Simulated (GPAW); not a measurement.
Computed results, one entry a study.

## Dielectric function and optical constants of AgI

It takes space group F-43m (No. 216, cubic). The conventional cell has a = 6.473 Å, b = 6.473 Å, c = 6.473 Å, α = 90.00°, β = 90.00°, γ = 90.00°. Nearest to I lie 4 Ag at 2.80 Å. Ag has 4 I at 2.80 Å nearest. Farther neighbours and most contacts between anions are not listed.

```xyz
2
Lattice="0.0000 3.2365 3.2365 3.2365 0.0000 3.2365 3.2365 3.2365 0.0000" Properties=species:S:1:pos:R:3 pbc="T T T"
I     4.8548    4.8548    4.8548
Ag    0.0000    0.0000    0.0000
```

```yaml
method: DFT, PBE, plane-wave PAW (GPAW data sets), scalar-relativistic, RPA, optical limit (and 2 further levels or steps)
program: GPAW 26.7.0
settings_of_one_run: response mesh 9×9×9, line width 0.1 eV, local field cutoff 60 eV, cutoff 500 eV, RPA kernel
cost: 3 runs, 76 s in all on 1 thread of Arm Neoverse V2, shared host (the runs of this entry)
notes: The database entry behind the starting cell differs from later determinations by our own check (about 0.3 % short). In this version of GPAW the matrix elements of the optical limit are incomplete, which can lower ε − 1 by up to a tenth where first-row anions or d states rule, and shift it by more in d metals. Excitons and phonon-assisted transitions are missing; PBE gaps are as a rule too small, which pulls the onset down and ε∞ up. Distinct maxima of Im ε, read by a parabola through the highest points, lie at 3.82 eV (4.8), 5.52 eV (7.1), 6.94 eV (5.7) and 8.00 eV (4.5). Spin-orbit coupling is left out although heavy atoms are present.
electronic_dielectric_constant_eps_infinity_mean_over_x_y_and_z_by_symmetry_where_fewer_were_run_rpa: 5.04
main_peak_of_im_epsilon_first_axis: 5.52 eV
```

At this level (PBE, RPA) AgI has ε∞ = 5.04 and n = 2.29 at 1550 nm, and Im ε peaks at 5.5 eV. On the mesh the gap is 1.34 eV and the least direct gap 1.34 eV.

[Machine, clock and banner lines and Python warnings are left out of the logs.]

[Logs are printed without paths, hosts, clocks, repeated set-up lines and the standing remarks that a program may print on its own settings, such as how far it seeks lower states.]

[Hosts, paths, dates, database ids (printed as entryN), source tags and the programs' standing remarks are cut or masked in the printed files.]
